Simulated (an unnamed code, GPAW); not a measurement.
**Polarisability and absorbance of two-dimensional YCl (model structure)**

A sheet has no bulk dielectric constant, so the results for YCl (model structure) are given per area. The structure is a model built here, which may or may not match a known phase. The cell is first relaxed with the unnamed code.

Method: DFT, LDA, plane-wave PAW (GPAW data sets), scalar-relativistic, RPA, optical limit, in GPAW 26.7.0.

### Step 1. The structure

The cell holds 4 atoms: 2 Y and 2 Cl. Cell: a = 3.703 Å, b = 3.703 Å, c = 36.171 Å, α = 90.0°, β = 90.0°, γ = 60.0°. All Sc replaced by Y in a single layer of ScCl. Vacuum lies along c. The height across the vacuum is the one that the program set for its solve, not the one typed.

### Step 2. Relaxation

The structure was built or cut out here, so it is relaxed before any spectrum is computed.

This step: DFT, LDA, plane-wave PAW, default files, scalar-relativistic, relaxation (unnamed code).

Contents of input.yaml:

```yaml
crystal:
  lattice:
    - [3.7028308812, 0.0, 0.0]
    - [1.8514154406, 3.206745609, 0.0]
    - [0.0, 0.0, 21.801412]
  atoms:
    - { symbol: "Y", position: [0.6666666667, 0.6666666667, 0.43856383] }
    - { symbol: "Y", position: [0.3333333333, 0.3333333333, 0.56143617] }
    - { symbol: Cl, position: [0.0, 0.0, 0.35814385] }
    - { symbol: Cl, position: [0.0, 0.0, 0.64185615] }
  periodic: [true, true, false]
kpoints:
  mp_grid: { grid: [7, 7, 1] }
scf:
  occupations: { method: fermi_dirac, width: 0.05 }
hamiltonian:
  xc: lda
output:
  forces: true
  stress: true
relax:
  f_tol: 0.02
  max_steps: 50
  cell: {}
```

Command:

```
> dft run input.yaml --threads 1 --pin off --max-ram 4096MiB --backend cpu --events-out ev --progress --plain --runs-dir out
```

Numbers of over 12 decimals in the logs are rounded to 6 here.

Log:

```text
Warning: crystal.periodic: the lattice vector that does not repeat stood 0.000° off the slab's normal, 21.801 Å along it as the deck builds it. The run solves the slab on a vector along the normal, 36.171 Å long, with every atom where it was (on the deck's vector they left 15.62 Å outside them, and the widest stretch free of ions among them is 2.68 Å). A fractional position that the run reports is one of the run's ce [...]
crystal.periodic: the lattice vector that does not repeat stood 0.000° off the slab's normal, 21.801 Å along it as the deck builds it. The run solves the slab on a vector along the normal, 36.171 Å long, with every atom where it was (on the deck's vector they left 15.62 Å outside them, and the widest stretch free of ions among them is 2.68 Å). A fractional position that the run reports is one of the run's cell, which [...]
Engine: dft, aarch64-unknown-linux-gnu
Pseudopotentials: kind: paw
Pseudopotential: Y, paw, valence charge 11, recommended cutoff 420 eV (normal), Y.paw
Pseudopotential: Cl, paw, valence charge 7, recommended cutoff 420 eV (normal), Cl.paw
Functional definition: SPW92
  exchange = slater_x
  correlation = pw_c
Crystal: 4 atoms, lattice volume = 429.492 Å³
Basis set: ecut = 420 eV, 8449 PW (Γ)
Bands: 22, of which v1, the nominal top of the filled ones, is band 18 counted from 1 (17 counted from 0)
Symmetry: 12 space group operations
Space group: P-3m1 (ITA 164), of the structure as read, at distance tolerance 7.5e-5 Å
k-points: 8 of 49
Non-local potential: Y, projectors of the file, l = 0: 3, l = 1: 2, l = 2: 2, l = 3: 1
Non-local potential: Cl, projectors of the file, l = 0: 2, l = 1: 2, l = 2: 2
PAW form: soft (Blöchl's): semilocal exchange-correlation on the pseudo side does not see the compensation charge
PAW frozen core: Y, regenerated for the run's functional, and the local potential with it (the file was generated under x = pbe(κ = 0.804, μ = 0.219515), c = pbe(β = 0.066725))
PAW frozen core: Cl, regenerated for the run's functional, and the local potential with it (the file was generated under x = pbe(κ = 0.804, μ = 0.219515), c = pbe(β = 0.066725))
PAW one-centre angular grid: Y, 590 points (default); XC on 64 Gauss nodes
PAW one-centre angular grid: Cl, 110 points (default); XC on 64 Gauss nodes
Initial density: superposition of atomic densities (neutral atoms: chi_scale 0, normalization atom), corrected by the library's trained network
Initial wavefunctions: pseudopotential atomic-orbital guess
Functional: x = slater, c = lda
SCF iter   1: F=—  HF=-9585.104240 eV  |F-HF|=—  |Δ(HF+E_count)|=         —  Δρ=3.17e-3  dr2=4.15e-2  ethr=1.77e-3  ⟨swp⟩=11.0  Hψ=1245  notcnv=0
preconditioner: auto → LDOS  [metal: Δε(μ)=0.062 eV  Ē_g=5.472 eV  σ=0.050 eV  W_gap=0.28  n_scr=20 (ndim 8)  ℏωp=7.2 eV  f_vac=0.732  D(μ)=7.31/eV (n_scr^D=20)  β→1.0]
SCF iter   2: F=—  HF=-9585.095825 eV  |F-HF|=—  |Δ(HF+E_count)|=   8.41e-3  Δρ=1.04e-3  dr2=5.70e-3  ethr=1.15e-4  ⟨swp⟩=3.6  Hψ=487  notcnv=0
SCF iter   3: F=—  HF=-9585.095151 eV  |F-HF|=—  |Δ(HF+E_count)|=   6.74e-4  Δρ=3.68e-4  dr2=1.07e-3  ethr=1.58e-5  ⟨swp⟩=3.6  Hψ=390  notcnv=0
SCF iter   4: F=—  HF=-9585.094908 eV  |F-HF|=—  |Δ(HF+E_count)|=   2.43e-4  Δρ=1.09e-4  dr2=1.25e-4  ethr=2.96e-6  ⟨swp⟩=2.6  Hψ=312  notcnv=0
SCF iter   5: F=—  HF=-9585.094895 eV  |F-HF|=—  |Δ(HF+E_count)|=   1.30e-5  Δρ=6.09e-5  dr2=5.90e-5  ethr=3.46e-7  ⟨swp⟩=3.1  Hψ=338  notcnv=0
SCF iter   6: F=—  HF=-9585.095078 eV  |F-HF|=—  |Δ(HF+E_count)|=   1.83e-4  Δρ=2.01e-5  dr2=5.31e-6  ethr=1.64e-7  ⟨swp⟩=2.0  Hψ=239  notcnv=0
SCF iter   7: F=—  HF=-9585.095079 eV  |F-HF|=—  |Δ(HF+E_count)|=   5.69e-7  Δρ=9.49e-6  dr2=5.54e-7  ethr=1.48e-8  ⟨swp⟩=2.8  Hψ=323  notcnv=0
SCF iter   8: F=-9585.095079 eV  HF=-9585.095079 eV  |F-HF|=1.35e-7  |Δ(HF+E_count)|=   3.60e-7  Δρ=3.59e-6  dr2=6.10e-8  ethr=2.78e-10  ⟨swp⟩=7.4  Hψ=889  notcnv=0
SCF 1 converged in 8 iterations: F = -9585.095079 eV  dr2 = 6.10e-8
  greatest PAW one-centre occupation: 0.992 electrons in one spin orbital (limit 2), on the Y atom at site 1 (counted from 0), in its partial waves of l = 0
relax step   1: F+E_penalty+E_count = -9585.09507912 eV  Δ(F+E_penalty+E_count) = +0.000e0 eV  max|allowed force component| = 7.196e-1 eV/Å  Δτ_max = 0.0000 Å  P = -2.562 N/m  Ω = 429.492 Å³  fix = [c, alpha, beta]  reactions: c +0.000 N/m  (8 SCF iters, dr2 threshold 1.00e-7 eV, accepted)
Crystal: 4 atoms, lattice volume = 420.922 Å³
Basis set: ecut = 420 eV, 8197 PW (Γ)
Initial density: handed on by an earlier stage of this run
Initial wavefunctions: those handed on with the density
iter 1 solved again at ethr=1.87e-4 eV; its pass at ethr=3.10e-3 eV (dr2=6.73e-2 eV) is discarded
SCF iter   1: F=—  HF=-9585.028859 eV  |F-HF|=—  |Δ(HF+E_count)|=         —  Δρ=3.09e-3  dr2=6.98e-2  ethr=1.87e-4  ⟨swp⟩=2.4  Hψ=1562  notcnv=0
preconditioner: auto → LDOS  [metal: Δε(μ)=0.049 eV  Ē_g=5.763 eV  σ=0.050 eV  W_gap=0.24  n_scr=20 (ndim 8)  ℏωp=7.2 eV  f_vac=0.725  D(μ)=8.23/eV (n_scr^D=20)  β→1.0]
SCF iter   2: F=—  HF=-9585.015474 eV  |F-HF|=—  |Δ(HF+E_count)|=   1.34e-2  Δρ=1.75e-3  dr2=1.68e-2  ethr=1.87e-4  ⟨swp⟩=2.1  Hψ=285  notcnv=0
SCF iter   3: F=—  HF=-9585.012165 eV  |F-HF|=—  |Δ(HF+E_count)|=   3.31e-3  Δρ=7.98e-4  dr2=5.05e-3  ethr=4.67e-5  ⟨swp⟩=2.9  Hψ=325  notcnv=0
SCF iter   4: F=—  HF=-9585.011800 eV  |F-HF|=—  |Δ(HF+E_count)|=   3.64e-4  Δρ=3.52e-4  dr2=1.10e-3  ethr=1.40e-5  ⟨swp⟩=2.1  Hψ=251  notcnv=0
SCF iter   5: F=—  HF=-9585.011835 eV  |F-HF|=—  |Δ(HF+E_count)|=   3.50e-5  Δρ=1.17e-4  dr2=1.22e-4  ethr=3.06e-6  ⟨swp⟩=2.8  Hψ=315  notcnv=0
SCF iter   6: F=—  HF=-9585.012055 eV  |F-HF|=—  |Δ(HF+E_count)|=   2.19e-4  Δρ=4.24e-5  dr2=1.07e-5  ethr=3.40e-7  ⟨swp⟩=2.9  Hψ=357  notcnv=0
SCF iter   7: F=—  HF=-9585.012061 eV  |F-HF|=—  |Δ(HF+E_count)|=   6.45e-6  Δρ=1.69e-5  dr2=2.14e-6  ethr=2.97e-8  ⟨swp⟩=2.6  Hψ=343  notcnv=0
SCF iter   8: F=-9585.012063 eV  HF=-9585.012062 eV  |F-HF|=4.20e-7  |Δ(HF+E_count)|=   1.08e-6  Δρ=6.02e-6  dr2=1.25e-7  ethr=1.11e-9  ⟨swp⟩=5.0  Hψ=975  notcnv=0
SCF 2 converged in 8 iterations: F = -9585.012063 eV  dr2 = 1.25e-7
relax step   2: F+E_penalty+E_count = -9585.01206266 eV  Δ(F+E_penalty+E_count) = +8.302e-2 eV  max|allowed force component| = 1.151e0 eV/Å  Δτ_max = 0.1933 Å  P = -0.362 N/m  Ω = 420.922 Å³  energy of the carried Pulay correction = +3.499e-5 eV  fix = [c, alpha, beta]  (8 SCF iters, dr2 threshold 4.00e-7 eV, rejected (line search))
Crystal: 4 atoms, lattice volume = 414.362 Å³
Basis set: ecut = 420 eV, 7981 PW (Γ)
iter 1 solved again at ethr=5.44e-5 eV; its pass at ethr=3.10e-3 eV (dr2=1.96e-2 eV) is discarded
SCF iter   1: F=—  HF=-9585.166371 eV  |F-HF|=—  |Δ(HF+E_count)|=         —  Δρ=1.79e-3  dr2=1.92e-2  ethr=5.44e-5  ⟨swp⟩=3.1  Hψ=1510  notcnv=0
preconditioner: auto → LDOS  [metal: Δε(μ)=0.074 eV  Ē_g=5.634 eV  σ=0.050 eV  W_gap=0.33  n_scr=20 (ndim 8)  ℏωp=7.3 eV  f_vac=0.730  D(μ)=6.94/eV (n_scr^D=20)  β→1.0]
SCF iter   2: F=—  HF=-9585.162988 eV  |F-HF|=—  |Δ(HF+E_count)|=   3.38e-3  Δρ=8.97e-4  dr2=4.98e-3  ethr=5.34e-5  ⟨swp⟩=2.6  Hψ=380  notcnv=0
SCF iter   3: F=—  HF=-9585.162282 eV  |F-HF|=—  |Δ(HF+E_count)|=   7.05e-4  Δρ=4.58e-4  dr2=1.40e-3  ethr=1.38e-5  ⟨swp⟩=2.9  Hψ=361  notcnv=0
SCF iter   4: F=—  HF=-9585.162107 eV  |F-HF|=—  |Δ(HF+E_count)|=   1.75e-4  Δρ=1.82e-4  dr2=2.05e-4  ethr=3.88e-6  ⟨swp⟩=2.8  Hψ=280  notcnv=0
SCF iter   5: F=—  HF=-9585.162114 eV  |F-HF|=—  |Δ(HF+E_count)|=   7.01e-6  Δρ=6.45e-5  dr2=1.75e-5  ethr=5.70e-7  ⟨swp⟩=2.6  Hψ=329  notcnv=0
SCF iter   6: F=—  HF=-9585.162118 eV  |F-HF|=—  |Δ(HF+E_count)|=   3.86e-6  Δρ=2.10e-5  dr2=1.22e-6  ethr=4.86e-8  ⟨swp⟩=3.5  Hψ=423  notcnv=0
SCF iter   7: F=—  HF=-9585.162305 eV  |F-HF|=—  |Δ(HF+E_count)|=   1.86e-4  Δρ=6.55e-6  dr2=9.68e-8  ethr=3.40e-9  ⟨swp⟩=3.4  Hψ=401  notcnv=0
SCF iter   8: F=—  HF=-9585.162305 eV  |F-HF|=—  |Δ(HF+E_count)|=   2.67e-7  Δρ=2.43e-6  dr2=2.32e-8  ethr=2.69e-10  ⟨swp⟩=3.4  Hψ=341  notcnv=0
SCF iter   9: F=—  HF=-9585.162305 eV  |F-HF|=—  |Δ(HF+E_count)|=   4.21e-8  Δρ=7.53e-7  dr2=2.29e-9  ethr=6.43e-11  ⟨swp⟩=2.5  Hψ=290  notcnv=0
SCF iter  10: F=—  HF=-9585.162305 eV  |F-HF|=—  |Δ(HF+E_count)|=   9.05e-9  Δρ=1.97e-7  dr2=3.70e-10  ethr=6.36e-12  ⟨swp⟩=3.8  Hψ=338  notcnv=0
SCF iter  11: F=—  HF=-9585.162305 eV  |F-HF|=—  |Δ(HF+E_count)|=  1.29e-10  Δρ=5.00e-8  dr2=3.29e-11  ethr=1.03e-12  ⟨swp⟩=3.2  Hψ=376  notcnv=0
SCF iter  12: F=-9585.162305 eV  HF=-9585.162305 eV  |F-HF|=2.36e-11  |Δ(HF+E_count)|=  2.00e-11  Δρ=1.65e-8  dr2=1.44e-12  ethr=1.00e-12  ⟨swp⟩=9.0  Hψ=1082  notcnv=0
SCF 3 converged in 12 iterations: F = -9585.162305 eV  dr2 = 1.44e-12
relax step   3: F+E_penalty+E_count = -9585.16230489 eV  Δ(F+E_penalty+E_count) = -6.723e-2 eV  max|allowed force component| = 9.962e-2 eV/Å  Δτ_max = 0.0747 Å  P = -0.714 N/m  Ω = 414.362 Å³  energy of the carried Pulay correction = +6.225e-5 eV  fix = [c, alpha, beta]  reactions: c -0.000 N/m  (12 SCF iters, accepted)
[...]
relax step   4: F+E_penalty+E_count = -9585.16667836 eV  Δ(F+E_penalty+E_count) = -4.373e-3 eV  max|allowed force component| = 8.146e-2 eV/Å  Δτ_max = 0.0141 Å  P = -0.322 N/m  Ω = 412.042 Å³  energy of the carried Pulay correction = +7.199e-5 eV  fix = [c, alpha, beta]  reactions: c +0.000 N/m  (6 SCF iters, dr2 threshold 4.00e-7 eV, accepted)
[...]
relax step   5: F+E_penalty+E_count = -9585.16827955 eV  Δ(F+E_penalty+E_count) = -1.601e-3 eV  max|allowed force component| = 6.747e-3 eV/Å  Δτ_max = 0.0075 Å  P = -0.055 N/m  Ω = 409.233 Å³  energy of the carried Pulay correction = +8.386e-5 eV  fix = [c, alpha, beta]  reactions: c +0.000 N/m  (5 SCF iters, dr2 threshold 4.00e-7 eV, accepted)
[...]
relax step   6: F+E_penalty+E_count = -9585.16831476 eV  Δ(F+E_penalty+E_count) = -3.521e-5 eV  max|allowed force component| = 6.300e-4 eV/Å  Δτ_max = 0.0014 Å  P = -0.004 N/m  Ω = 408.884 Å³  energy of the carried Pulay correction = +8.534e-5 eV  fix = [c, alpha, beta]  reactions: c +0.000 N/m  (6 SCF iters, dr2 threshold 2.84e-9 eV, accepted)
Initial wavefunctions: pseudopotential atomic-orbital guess (no wavefunctions were taken with the density)
iter 1 solved again at ethr=4.32e-8 eV; its pass at ethr=3.10e-3 eV (dr2=1.56e-5 eV) is discarded
SCF iter   1: F=—  HF=-9585.168039 eV  |F-HF|=—  |Δ(HF+E_count)|=         —  Δρ=1.07e-5  dr2=4.99e-8  ethr=4.32e-8  ⟨swp⟩=7.1  Hψ=2159  notcnv=0
preconditioner: auto → LDOS  [metal: Δε(μ)=0.074 eV  Ē_g=5.635 eV  σ=0.050 eV  W_gap=0.31  n_scr=20 (ndim 8)  ℏωp=7.3 eV  f_vac=0.729  D(μ)=6.33/eV (n_scr^D=18)  β→1.0]
SCF iter   2: F=—  HF=-9585.168221 eV  |F-HF|=—  |Δ(HF+E_count)|=   1.82e-4  Δρ=7.58e-7  dr2=1.35e-9  ethr=1.39e-10  ⟨swp⟩=4.1  Hψ=483  notcnv=0
SCF iter   3: F=—  HF=-9585.168221 eV  |F-HF|=—  |Δ(HF+E_count)|=  1.82e-12  Δρ=2.77e-7  dr2=3.59e-10  ethr=3.75e-12  ⟨swp⟩=3.2  Hψ=422  notcnv=0
SCF iter   4: F=—  HF=-9585.168221 eV  |F-HF|=—  |Δ(HF+E_count)|=  7.82e-11  Δρ=7.64e-8  dr2=4.71e-11  ethr=1.00e-12  ⟨swp⟩=3.5  Hψ=402  notcnv=0
SCF iter   5: F=-9585.168221 eV  HF=-9585.168221 eV  |F-HF|=2.55e-11  |Δ(HF+E_count)|=  2.00e-11  Δρ=3.87e-8  dr2=1.05e-11  ethr=1.00e-12  ⟨swp⟩=8.9  Hψ=1105  notcnv=0
SCF 7 converged in 5 iterations: F = -9585.168221 eV  dr2 = 1.05e-11
relax step   7: F+E_penalty+E_count = -9585.16822090 eV  Δ(F+E_penalty+E_count) = +9.386e-5 eV  max|allowed force component| = 6.331e-4 eV/Å  Δτ_max = 0.0000 Å  P = -0.003 N/m  Ω = 408.884 Å³  fix = [c, alpha, beta]  reactions: c +0.000 N/m  stress off target by 3.34e-3 N/m on what of the cell is left free  SCF on the basis re-selected at this cell (its energy is not comparable with the rows above)  (5 SCF iters)
basis re-selected at this cell: Δ(F+E_penalty+E_count) = +9.386e-5 eV, ΔP = +0.001 N/m vs the last step (what re-selecting the basis moved, of the pressure what is left beyond the Pulay correction that the steps carried, after the strain that the cell walked since its last selection, with what the two solves' SCF thresholds leave and, on support functions, any second-order correction that the steps lacked; it is no m [...]
SCF converged after 5 iterations
Free energy (F): -9585.168221 eV
Harris-Foulkes:  -9585.168221 eV  (|F-HF|=2.55e-11)
Internal energy: -9585.116016 eV  (E = F + TS)
E sigma→0 (E₀):  -9585.142119 eV
Entropy (-TS):   -0.052205 eV (-13.051 meV/atom)
Fermi energy:    -4.914252 eV
--- Per-component energies (eV) ---
  E_band       = -742.646116
  E_kinetic    = 936.016146
  E_local      = -68003.583997  (includes V_loc(G=0)·N_el)
  E_nonlocal   = 168.246110
  E_hartree    = 33453.694361
  E_xc         = -556.078830
  E_vxc        = -641.072420  (∫ρ·V_xc dr)
  E_paw        = -6699.285948  (= ΣΔE_a)
  E_vpaw       = -109.640737  (= ΣTr[D̂ρ^β])
  E_aug_tail   = 0.000201  (compensation charges beyond the density's cutoff)
  E_ewald      = 31114.835787
  E_core_change = 1.040155  (= ΣΔE_core)
  E_smearing   = -0.052205  (= −TS)
  E_closure    = -0.000000  (closes the sum)
  Σ components = -9585.168221   (vs F -9585.168221, Δ=0.00e0)
--- Forces (eV/Å), atoms counted from 1 ---
  atom   1  Y     -0.00000000     0.00000000     0.00063312
  atom   2  Y     -0.00000000    -0.00000000    -0.00063312
  atom   3  Cl     0.00000000     0.00000000     0.00034272
  atom   4  Cl     0.00000000    -0.00000000    -0.00034272
  max |Σ_I F_I| component: 1.85e-17 eV/Å
--- 2D stress c σ (N/m, compression-positive) ---
       -0.003345       0.000000       0.000000
        0.000000      -0.003345       0.000000
        0.000000       0.000000       0.000000
  P = ½ c Tr σ = -0.0033 N/m
--- Relaxed structure (6 steps of the walk, 5 accepted, 1 SCFs on fresh bases) ---
  F+E_penalty+E_count = -9585.16822090 eV   max|allowed force component| = 6.331e-4 eV/Å   (the final SCF, on the basis selected at the relaxed cell)
  cell:  # Å, volume = 408.8837 Å³
    - [3.612904, 0.0, 0.0]
    - [1.806452, 3.128866, 0.0]
    - [0.0, 0.0, 36.170657]
  atoms:
    - { symbol: Y, position: [0.666667, 0.666667, 0.262811] }
    - { symbol: Y, position: [0.333333, 0.333333, 0.339926] }
    - { symbol: Cl, position: [0, 0, 0.214843] }
    - { symbol: Cl, position: [0, 0, 0.387894] }
```

Elapsed: 30 s, on 1 thread of Arm Neoverse V2, shared host; peak memory 0.48 GiB.

With the open boundary the program solves in a cell lengthened to 36.2 Å along the normal; volumes below are of that cell.

Step by step:

```csv
step,energy less that of the first step (eV),largest force component (eV/Å),volume (Å³)
1,0.0000,0.7196,429.49
2,0.0830,1.1507,420.92
3,-0.0672,0.0996,414.36
4,-0.0716,0.0815,412.04
5,-0.0732,0.0067,409.23
6,-0.0732,0.0006,408.88
7*,-0.0731,0.0006,408.88
```

Relaxation steps marked * repeat the geometry before them on a plane-wave basis chosen anew for their cell, so energy and pressure can jump there. Relaxation step 2 was tried and not accepted.

Forces are held to the 12 operations that the run works with; a distortion that breaks them can't arise in this run.

```csv
cell as run,before,after,change
a (Å),3.703,3.613,-2.4 %
b (Å),3.703,3.613,-2.4 %
```

The atoms that moved most (Å, along periodic axes as changes of fractional coordinates times the final cell, across vacuum about the mean position):

| atom | dx | dy | dz | length |
| --- | --- | --- | --- | --- |
| Y1 | 0.000 | 0.000 | -0.055 | 0.055 |
| Y2 | 0.000 | 0.000 | 0.055 | 0.055 |
| Cl3 | 0.000 | 0.000 | -0.037 | 0.037 |
| Cl4 | 0.000 | 0.000 | 0.037 | 0.037 |

The relaxed structure:

```
Y Cl
1.0
     3.61290    0.00000    0.00000
     1.80645    3.12887    0.00000
     0.00000    0.00000   36.17066
Y Cl
2 2
Direct
  0.66667 0.66667 0.26281
  0.33333 0.33333 0.33993
  0.00000 0.00000 0.21484
  0.00000 0.00000 0.38789
```

The relaxation ends with a largest force component of 6.3e-4 eV/Å.

(Part 1 of 2 ends here.)

[Machine, clock and banner lines and Python warnings are left out of the logs.]

[Logs are printed without paths, hosts, clocks, repeated set-up lines and the standing remarks that a program may print on its own settings, such as how far it seeks lower states.]

[Hosts, paths, dates, database ids (printed as entryN), source tags and the programs' standing remarks are cut or masked in the printed files.]
